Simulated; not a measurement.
Computed results, one entry a study.

Li+ PF6- in ethylene carbonate at 350 K (86 atoms) in motion. The cell holds 86 atoms: 21 O, 21 C, 28 H, 2 P, 12 F and 2 Li. Its edges and angles: a = 9.959 Å, b = 9.959 Å, c = 9.959 Å, α = 90.0°, β = 90.0°, γ = 90.0°. 7 ethylene carbonate, 2 Li+, 2 PF6- placed at random, at 1.55 g/cm^3; overlaps pushed apart, then 10 ps at 550 K with stiff harmonic cages for PF6 and BF4 with UFF radii; Joung-Cheatham ions (J. Phys. Chem. B 112, 9020 (2008)); MMFF94 bonds, angles, torsions, charges and radii (Halgren, J. Comput. Chem. 17, 490 (1996)) in harmonic and 12-6 forms; charges of ions scaled by 0.8. Snapshot after 30 ps at 350 K and fixed volume. The calculation used Kohn-Sham DFT, PBE+D3(BJ), PAW (set soft_2), plane waves (and 1 further level or step), with cutoff 420 eV, 1×1×1 k-mesh, fixed occupations in one of its runs. The mean temperature, second half is 369.6 K and the temperature swing, second half is 26.28 K. The free energy per atom is -340.1619 eV/atom and the pressure is 1.023 GPa. The r.m.s. force component is 0.8719 eV/Å, the spacing of highest filled and lowest empty level is 5.609 eV and the wall time of the 4 DFT runs is 20 min. It took 4 runs, 20 min in all on 4 threads of Intel Xeon Platinum 8488C (Sapphire Rapids), shared host (the runs of this entry). Over the second half of 200 fs the temperature averages 370 K with swings of 26 K r.m.s. The run spans 0.20 ps, too short for its means to be equilibrium values. One k-point samples the zone, so gaps and level spacings can miss the band edges. The program's warnings: xc potential rough in thin density. The highest filled and lowest empty levels differ by 5.61 eV (at Γ alone); a semilocal functional tends to put such gaps too low. In a disordered cell it changes from sample to sample and from frame to frame. The pressure of a single frame lacks the kinetic term, about 0.44 GPa here. Only the Γ point is sampled, in a cell whose shortest periodic width is 10 Å.

[Hosts, paths, dates, database ids (printed as entryN), source tags and the programs' standing remarks are cut or masked in the printed files.]

[The MMFF94 radii named for the starting cell were scaled by 0.96; in molecules described by MMFF94, hydrogen bound to N, O or S took a small fixed 12-6 site in their place.]
